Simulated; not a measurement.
**The substitutional impurity Zn_Li in LiF (Fm-3m) at charge −1**

Wanted: the geometry of Zn_Li at charge −1 in LiF (Fm-3m), and the states that it brings. We take a cell of 54 host atoms with 1 Li taken out and 1 Zn put in.

Method: plane-wave PAW DFT, PBEsol; relaxation and single points of a defect supercell at fixed charge in a uniform background.

### Step 1. The structure

The cell holds 54 atoms: 26 Li, 27 F and 1 Zn. Cell: a = 8.499 Å, b = 8.499 Å, c = 8.499 Å, α = 60.0°, β = 60.0°, γ = 60.0°. It derives from LiF (space group Fm-3m). Nearest the centre at fractional (0.667, 0.667, 0.333): Zn51 at 0.00 Å, F28 at 2.00 Å, F34 at 2.00 Å, F32 at 2.00 Å, F44 at 2.00 Å, F46 at 2.00 Å, F50 at 2.00 Å, Li13 at 2.83 Å. The cell carries charge −1.

Known beforehand: the electronic dielectric constant, 2.09, and the static one, 9.46, from a response run on this crystal (DFPT, PBEsol) at that run's own cell.

The cell's shortest repeat is 8.5 Å.

### Step 2. Geometry, PBEsol

Each atom starts 0.05 Å or so off its site in a random direction: a symmetric start keeps its symmetry, and would miss off-centre moves and Jahn–Teller distortions. Forces are taken at one point at (¼, ¼, ¼). The cell holds 1 electron more than the neutral one, with a uniform background that keeps it neutral on the whole.

qm1.relax/input.yaml

```yaml
crystal:
  lattice:
    - [0.0, 6.00988155, 6.00988155]
    - [6.00988155, 0.0, 6.00988155]
    - [6.00988155, 6.00988155, 0.0]
  atoms:
    - { symbol: Li, position: [0.0, 0.0, 0.0] }
    - { symbol: F, position: [0.16666667, 0.16666667, 0.16666667] }
    - { symbol: Li, position: [0.0, 0.0, 0.33333333] }
    - { symbol: F, position: [0.16666667, 0.16666667, 0.5] }
    - { symbol: Li, position: [0.0, 0.0, 0.66666667] }
    - { symbol: F, position: [0.16666667, 0.16666667, 0.83333333] }
    - { symbol: Li, position: [0.0, 0.33333333, 0.0] }
    - { symbol: F, position: [0.16666667, 0.5, 0.16666667] }
    - { symbol: Li, position: [0.0, 0.33333333, 0.33333333] }
    - { symbol: F, position: [0.16666667, 0.5, 0.5] }
    - { symbol: Li, position: [0.0, 0.33333333, 0.66666667] }
    - { symbol: F, position: [0.16666667, 0.5, 0.83333333] }
    - { symbol: Li, position: [0.0, 0.66666667, 0.0] }
    - { symbol: F, position: [0.16666667, 0.83333333, 0.16666667] }
    - { symbol: Li, position: [0.0, 0.66666667, 0.33333333] }
    - { symbol: F, position: [0.16666667, 0.83333333, 0.5] }
    - { symbol: Li, position: [0.0, 0.66666667, 0.66666667] }
    - { symbol: F, position: [0.16666667, 0.83333333, 0.83333333] }
    - { symbol: Li, position: [0.33333333, 0.0, 0.0] }
    - { symbol: F, position: [0.5, 0.16666667, 0.16666667] }
    - { symbol: Li, position: [0.33333333, 0.0, 0.33333333] }
    - { symbol: F, position: [0.5, 0.16666667, 0.5] }
    - { symbol: Li, position: [0.33333333, 0.0, 0.66666667] }
    - { symbol: F, position: [0.5, 0.16666667, 0.83333333] }
    - { symbol: Li, position: [0.33333333, 0.33333333, 0.0] }
    - { symbol: F, position: [0.5, 0.5, 0.16666667] }
    - { symbol: Li, position: [0.33333333, 0.33333333, 0.33333333] }
    - { symbol: F, position: [0.5, 0.5, 0.5] }
    - { symbol: Li, position: [0.33333333, 0.33333333, 0.66666667] }
    - { symbol: F, position: [0.5, 0.5, 0.83333333] }
    - { symbol: Li, position: [0.33333333, 0.66666667, 0.0] }
    - { symbol: F, position: [0.5, 0.83333333, 0.16666667] }
    - { symbol: Li, position: [0.33333333, 0.66666667, 0.33333333] }
    - { symbol: F, position: [0.5, 0.83333333, 0.5] }
    - { symbol: Li, position: [0.33333333, 0.66666667, 0.66666667] }
    - { symbol: F, position: [0.5, 0.83333333, 0.83333333] }
    - { symbol: Li, position: [0.66666667, 0.0, 0.0] }
    - { symbol: F, position: [0.83333333, 0.16666667, 0.16666667] }
    - { symbol: Li, position: [0.66666667, 0.0, 0.33333333] }
    - { symbol: F, position: [0.83333333, 0.16666667, 0.5] }
    - { symbol: Li, position: [0.66666667, 0.0, 0.66666667] }
    - { symbol: F, position: [0.83333333, 0.16666667, 0.83333333] }
    - { symbol: Li, position: [0.66666667, 0.33333333, 0.0] }
    - { symbol: F, position: [0.83333333, 0.5, 0.16666667] }
    - { symbol: Li, position: [0.66666667, 0.33333333, 0.33333333] }
    - { symbol: F, position: [0.83333333, 0.5, 0.5] }
    - { symbol: Li, position: [0.66666667, 0.33333333, 0.66666667] }
    - { symbol: F, position: [0.83333333, 0.5, 0.83333333] }
    - { symbol: Li, position: [0.66666667, 0.66666667, 0.0] }
    - { symbol: F, position: [0.83333333, 0.83333333, 0.16666667] }
    - { symbol: Zn, position: [0.66666667, 0.66666667, 0.33333333] }
    - { symbol: F, position: [0.83333333, 0.83333333, 0.5] }
    - { symbol: Li, position: [0.66666667, 0.66666667, 0.66666667] }
    - { symbol: F, position: [0.83333333, 0.83333333, 0.83333333] }
  host:
    repeats: [3, 3, 3]
    atoms:
      - { symbol: Li, position: [0.0, 0.0, 0.0] }
      - { symbol: F, position: [0.5, 0.5, 0.5] }
total_charge: -1
basis:
  ecutwfc: 420
  xc_grid: 2
hamiltonian:
  xc: pbesol
  pseudopotentials: { kind: paw, paw: { folder: soft_1 }, xc_functional: pbe }
kpoints:
  mp_grid: { grid: [1, 1, 1], shift: [0.25, 0.25, 0.25] }
scf:
  occupations: { method: fixed }
  max_iter: 60
output:
  forces: true
  charged_corrections:
    epsilon: 2.09
    static_epsilon: 9.46
    defect_position: [0.666667, 0.666667, 0.333333]
relax:
  f_tol: 0.02
  max_steps: 80
  random_displacement: { amplitude: 0.05, seed: 1926 }
checkpoint:
  write: "../qm1.relax.run"
  compress: false
  write_wavefunctions: true
  write_every: 100000
```

On the command line:

```bash
$ dft run input.yaml --threads 4 --pin off --max-ram 7536MiB --backend cpu --events-out ev --progress --plain --runs-dir out
```

Numbers of over 12 decimals in the logs are rounded to 6 here.

The log of the run:

```text
[... repeated set-up lines and file paths are left out, and long positions are rounded to six places ...]
Engine: dft, aarch64-unknown-linux-gnu
Pseudopotentials: kind: paw
Pseudopotential: Li, paw, valence charge 3, recommended cutoff 420 eV (normal), soft_1/Li.paw
Pseudopotential: F, paw, valence charge 7, recommended cutoff 420 eV (normal), soft_1/F.paw
Pseudopotential: Zn, paw, valence charge 12, recommended cutoff 420 eV (normal), soft_1/Zn.paw
Functional definition: PBEsol
  exchange = pbesol_x
  correlation = pbesol_c
Crystal: 54 atoms, lattice volume = 434.138 Å³
Basis set: ecut = 420 eV, 8441 PW (Γ), exchange–correlation on 120×120×120 points (8 copies of the dense FFT grid, shifted against one another)
Bands: 194, of which v1, the nominal top of the filled ones, is band 140 counted from 1 (139 counted from 0)
Symmetry: 1 space group operations
k-points: 1
Non-local potential: Li, projectors of the file, l = 0: 3, l = 1: 2, l = 2: 1
Non-local potential: F, projectors of the file, l = 0: 2, l = 1: 2, l = 2: 1
Non-local potential: Zn, projectors of the file, l = 0: 2, l = 1: 2, l = 2: 3, l = 3: 1
PAW form: soft (Blöchl's): semilocal exchange-correlation on the pseudo side does not see the compensation charge
PAW frozen core: F, regenerated for the run's functional, and the local potential with it (the file was generated under x = pbe(κ = 0.804, μ = 0.219515), c = pbe(β = 0.066725))
PAW frozen core: Zn, regenerated for the run's functional, and the local potential with it (the file was generated under x = pbe(κ = 0.804, μ = 0.219515), c = pbe(β = 0.066725))
PAW one-centre angular grid: Li, 110 points (default); XC on 64 Gauss nodes
PAW one-centre angular grid: F, 110 points (default); XC on 64 Gauss nodes
PAW one-centre angular grid: Zn, 590 points (default); XC on 64 Gauss nodes
Initial density: superposition of atomic densities (chi_scale 0.1, normalization cell, long waves kept (reshape's long-wave potential 0.57 eV rms))
Initial wavefunctions: pseudopotential atomic-orbital guess
Functional: x = pbesol(κ = 0.804, μ = 0.123457), c = pbesol(β = 0.046)
SCF iter   1: F=—  HF=-30247.961447 eV  |F-HF|=—  |Δ(HF+E_count)|=         —  Δρ=1.08e-1  dr2=3.99e1  ethr=3.10e-3  ⟨swp⟩=5.0  Hψ=704  notcnv=0  defer=48
preconditioner: auto → Resta (q_TF=auto, 2.536 Å⁻¹)  ε∞=2.9  [insulator: Δε(μ)=2.953 eV  Ē_g=19.734 eV  n_scr=112 (ndim 8)  ℏωp=26.9 eV  f_vac=0.000  ε∞_Penn≈2.9]
SCF iter   2: F=—  HF=-30238.217158 eV  |F-HF|=—  |Δ(HF+E_count)|=    9.74e0  Δρ=3.41e-2  dr2=3.31e0  ethr=3.10e-3  ⟨swp⟩=3.0  Hψ=388  notcnv=0  defer=46
SCF iter   3: F=—  HF=-30237.963381 eV  |F-HF|=—  |Δ(HF+E_count)|=   2.54e-1  Δρ=1.83e-2  dr2=9.92e-1  ethr=1.18e-3  ⟨swp⟩=2.0  Hψ=293  notcnv=0  defer=50
SCF iter   4: F=—  HF=-30238.172587 eV  |F-HF|=—  |Δ(HF+E_count)|=   2.09e-1  Δρ=8.93e-3  dr2=1.97e-1  ethr=3.54e-4  ⟨swp⟩=3.0  Hψ=292  notcnv=0  defer=52
SCF iter   5: F=—  HF=-30238.192933 eV  |F-HF|=—  |Δ(HF+E_count)|=   2.03e-2  Δρ=4.88e-3  dr2=6.63e-2  ethr=7.05e-5  ⟨swp⟩=3.0  Hψ=292  notcnv=0  defer=52
SCF iter   6: F=—  HF=-30238.173008 eV  |F-HF|=—  |Δ(HF+E_count)|=   1.99e-2  Δρ=9.24e-4  dr2=3.27e-3  ethr=2.37e-5  ⟨swp⟩=3.0  Hψ=240  notcnv=0  defer=52
SCF iter   7: F=—  HF=-30238.173560 eV  |F-HF|=—  |Δ(HF+E_count)|=   5.52e-4  Δρ=2.48e-4  dr2=1.90e-4  ethr=1.17e-6  ⟨swp⟩=2.0  Hψ=237  notcnv=0  defer=52
SCF iter   8: F=—  HF=-30238.173648 eV  |F-HF|=—  |Δ(HF+E_count)|=   8.76e-5  Δρ=1.89e-4  dr2=8.66e-5  ethr=6.80e-8  ⟨swp⟩=2.0  Hψ=261  notcnv=0  defer=52
SCF iter   9: F=—  HF=-30238.173646 eV  |F-HF|=—  |Δ(HF+E_count)|=   1.24e-6  Δρ=7.40e-5  dr2=2.16e-5  ethr=3.09e-8  ⟨swp⟩=2.0  Hψ=261  notcnv=0  defer=52
SCF iter  10: F=-30238.173642 eV  HF=-30238.173642 eV  |F-HF|=4.40e-8  |Δ(HF+E_count)|=   4.65e-6  Δρ=8.03e-6  dr2=2.17e-7  ethr=3.57e-9  ⟨swp⟩=4.0  Hψ=533  notcnv=0
SCF 1 converged in 10 iterations: F = -30238.173642 eV  dr2 = 2.17e-7
  greatest PAW one-centre occupation: 1.000 electrons in one spin orbital (limit 2), on the Li atom at site 36 (counted from 0), in its partial waves of l = 0
relax step   1: F+E_penalty+E_count = -30238.17364188 eV  Δ(F+E_penalty+E_count) = +0.000e0 eV  max|allowed force component| = 3.143e0 eV/Å  Δτ_max = 0.0000 Å  (10 SCF iters, dr2 threshold 1.00e-5 eV, accepted)
[... the SCF cycles and remarks between the steps are left out from here to the last step ...]
relax step   2: F+E_penalty+E_count = -30239.72884255 eV  Δ(F+E_penalty+E_count) = -1.555e0 eV  max|allowed force component| = 2.685e0 eV/Å  Δτ_max = 0.1102 Å  (7 SCF iters, dr2 threshold 1.00e-4 eV, accepted)
relax step   3: F+E_penalty+E_count = -30241.57532002 eV  Δ(F+E_penalty+E_count) = -1.846e0 eV  max|allowed force component| = 7.173e-1 eV/Å  Δτ_max = 0.1976 Å  (7 SCF iters, dr2 threshold 1.00e-4 eV, accepted)
relax step   4: F+E_penalty+E_count = -30241.73749603 eV  Δ(F+E_penalty+E_count) = -1.622e-1 eV  max|allowed force component| = 9.853e-2 eV/Å  Δτ_max = 0.0775 Å  (6 SCF iters, dr2 threshold 3.67e-5 eV, accepted)
relax step   5: F+E_penalty+E_count = -30241.73969021 eV  Δ(F+E_penalty+E_count) = -2.194e-3 eV  max|allowed force component| = 1.631e-2 eV/Å  Δτ_max = 0.0069 Å  (5 SCF iters, dr2 threshold 6.07e-7 eV, accepted)
iter 1 solved again at ethr=6.76e-11 eV; its pass at ethr=3.10e-3 eV (dr2=1.89e-7 eV) is discarded
SCF iter   1: F=—  HF=-30241.740008 eV  |F-HF|=—  |Δ(HF+E_count)|=         —  Δρ=8.29e-6  dr2=1.89e-7  ethr=6.76e-11  ⟨swp⟩=1.0  Hψ=467  notcnv=0  defer=50
SCF iter   2: F=—  HF=-30241.739690 eV  |F-HF|=—  |Δ(HF+E_count)|=   3.18e-4  Δρ=4.45e-6  dr2=7.20e-8  ethr=3.57e-11  ⟨swp⟩=2.0  Hψ=484  notcnv=0
SCF iter   3: F=-30241.739690 eV  HF=-30241.739690 eV  |F-HF|=1.97e-8  |Δ(HF+E_count)|=   1.44e-8  Δρ=2.72e-6  dr2=2.05e-8  ethr=2.57e-11  ⟨swp⟩=2.0  Hψ=566  notcnv=0
SCF 6 converged in 3 iterations: F = -30241.739690 eV  dr2 = 2.05e-8
relax step   6: F+E_penalty+E_count = -30241.73969023 eV  Δ(F+E_penalty+E_count) = -2.522e-8 eV  max|allowed force component| = 1.638e-2 eV/Å  Δτ_max = 0.0000 Å  (3 SCF iters, accepted)
NSCF: frozen V_eff on 1 k-points
the band table was solved once a step of the walk had ended and its energy, with any forces and stress, was formed, with the checks that follow a solve (938 applications of the Hamiltonian). They found nothing against the state; [...]
SCF converged after 3 iterations
Free energy (F): -30241.739690 eV
Harris-Foulkes:  -30241.739690 eV  (|F-HF|=1.97e-8)
Internal energy: -30241.739690 eV  (E = F + TS)
E sigma→0 (E₀):  -30241.739690 eV
Fermi energy:    6.988222 eV
--- Per-component energies (eV) ---
  E_band       = -2964.849174
  E_kinetic    = 5980.152020
  E_local      = -19141.095880  (includes V_loc(G=0)·N_el)
  E_nonlocal   = 2684.796785
  E_hartree    = 6688.387938
  E_xc         = -2397.427485
  E_vxc        = -3048.336632  (∫ρ·V_xc dr)
  E_paw        = -7803.390972  (= ΣΔE_a)
  E_vpaw       = -2817.156080  (= ΣTr[D̂ρ^β])
  E_aug_tail   = 0.026175  (compensation charges beyond the density's cutoff)
  E_ewald      = -16255.131580
  E_core_change = 1.943308  (= ΣΔE_core)
  E_smearing   = -0.000000  (= −TS)
  E_closure    = -0.000000  (closes the sum)
  E_deformation_potential = -15.946841  (in the stress; not in F)
  Σ components = -30241.739690   (vs F -30241.739690, Δ=0.00e0)
--- Forces (eV/Å), atoms counted from 1 ---
  atom   1  Li     0.00487381     0.00375181    -0.00269881
  atom   2  F     -0.00415207     0.00218778     0.00490522
  [... 25 atoms left out ...]
  atom  28  F     -0.00847975     0.00027910     0.00877399
  [... 3 atoms left out ...]
  atom  32  F     -0.01083059     0.00410150    -0.01455515
  [... 1 atom left out ...]
  atom  34  F     -0.00688981     0.00247952    -0.01372269
  atom  35  Li     0.00891693    -0.00371645     0.00269453
  [... 8 atoms left out ...]
  atom  44  F      0.01160417     0.00426999    -0.01506002
  [... 1 atom left out ...]
  atom  46  F     -0.00430026    -0.00827969    -0.00221383
  atom  47  Li    -0.00028014    -0.00269002    -0.00152890
  [... 2 atoms left out ...]
  atom  50  F     -0.00385390     0.00377244     0.00274026
  atom  51  Zn     0.00747044    -0.00260256     0.01637776
  [... 1 atom left out ...]
  atom  53  Li     0.00112606    -0.00062031     0.00083483
  [... 1 atom left out ...]
  max |Σ_I F_I| component: 6.80e-6 eV/Å
--- Charged-cell corrections in eV (Makov–Payne, q = -1.000 e, ε = 9.460) ---
  F (periodic)     = -30241.739690  (uncorrected; the corrections below are reported, never added to it)
  E_corr1          = +0.290309  (monopole, q²α_M/2εL)
  F Makov-Payne    = -30241.449381  (F + E_corr1; no measured alignment; for a localised charge, not one spread in a band: unchecked)
  no potential alignment in this run, which stands beside a crystal: run the host's input off dft write-host-input, and read the two finished runs by dft place-levels (neither reads a slab, a wire or a sheet, whose cell leaves a vacuum)
--- Band table (eV) ---
  k-point 0: bands = ["-38.9938", "-38.9861", "-38.9688", "-38.9686", [... 186 left out ...] "18.8478", "18.9854", "19.4410", "19.4927"]
--- Relaxed structure (6 steps of the walk, 6 accepted, 0 SCFs on fresh bases) ---
  F+E_penalty+E_count = -30241.73969023 eV   max|allowed force component| = 1.638e-2 eV/Å
  atoms:
    - { symbol: Li, position: [0.005638, 0.005091, -0.005149] }
    - { symbol: F, position: [0.166181, 0.166032, 0.167339] }
    [... 25 atoms left out ...]
    - { symbol: F, position: [0.471264, 0.471899, 0.529096] }
    [... 3 atoms left out ...]
    - { symbol: F, position: [0.473011, 0.861170, 0.140072] }
    [... 1 atom left out ...]
    - { symbol: F, position: [0.473881, 0.860653, 0.526770] }
    - { symbol: Li, position: [0.334660, 0.665341, 0.666246] }
    [... 8 atoms left out ...]
    - { symbol: F, position: [0.861363, 0.472848, 0.138672] }
    [... 1 atom left out ...]
    - { symbol: F, position: [0.860754, 0.473006, 0.528138] }
    - { symbol: Li, position: [0.666515, 0.333838, 0.666515] }
    [... 2 atoms left out ...]
    - { symbol: F, position: [0.859157, 0.859791, 0.141309] }
    - { symbol: Zn, position: [0.666222, 0.664005, 0.334943] }
    [... 1 atom left out ...]
    - { symbol: Li, position: [0.666783, 0.666097, 0.665831] }
    [... 1 atom left out ...]
```

Wall time 23 s (4 threads of Arm Neoverse V1, shared host); peak memory 0.84 GiB; 83 s of CPU time.

The steps of the relaxation:

| step | energy less that of the first step (eV) | largest force component (eV/Å) |
| --- | --- | --- |
| 1 | 0.0000 | 3.1427 |
| 2 | -1.5552 | 2.6846 |
| 3 | -3.4017 | 0.7173 |
| 4 | -3.5639 | 0.0985 |
| 5 | -3.5660 | 0.0163 |
| 6 | -3.5660 | 0.0164 |

The atoms that moved most (Å, from the sites as typed, ahead of the random displacement, the mean shift of all atoms taken out):

| atom | dx | dy | dz | length |
| --- | --- | --- | --- | --- |
| F28 | 0.005 | -0.002 | -0.337 | 0.337 |
| F44 | -0.333 | -0.004 | 0.010 | 0.333 |
| F46 | 0.006 | 0.330 | 0.007 | 0.330 |
| F32 | 0.006 | -0.326 | 0.010 | 0.326 |
| F34 | 0.324 | 0.000 | 0.012 | 0.324 |
| F50 | 0.005 | -0.001 | 0.319 | 0.319 |
| Li29 | -0.003 | -0.004 | -0.081 | 0.082 |
| Li7 | -0.078 | 0.001 | -0.003 | 0.078 |

The largest force component ends at 0.0164 eV/Å, within the tolerance of 0.02 eV/Å. The energy fell by 3.57 eV, counted from the randomly displaced start.

Neighbours of Zn51 at the end:

| atom | distance (Å) |
| --- | --- |
| F28 | 2.326 |
| F44 | 2.329 |
| F46 | 2.330 |
| F32 | 2.332 |
| F34 | 2.335 |
| F50 | 2.336 |
| Li45 | 2.804 |
| Li33 | 2.812 |
| Li47 | 2.812 |
| Li9 | 2.816 |
| Li35 | 2.817 |
| Li49 | 2.818 |
| Li53 | 2.824 |
| Li15 | 2.829 |
| Li13 | 2.829 |
| Li21 | 2.829 |

[end of part 1 of 2]

[Logs are printed without paths, hosts, clocks, repeated set-up lines and the standing remarks that a program may print on its own settings, such as how far it seeks lower states.]

[Hosts, paths, dates, database ids (printed as entryN), source tags and the programs' standing remarks are cut or masked in the printed files.]

[A defect's name tells the site on which it was built; relaxed atoms can leave that site.]

[For some hosts the program warned that the k-mesh of the response run may be too coarse for force constants and the static dielectric constant; such warnings are not shown here.]
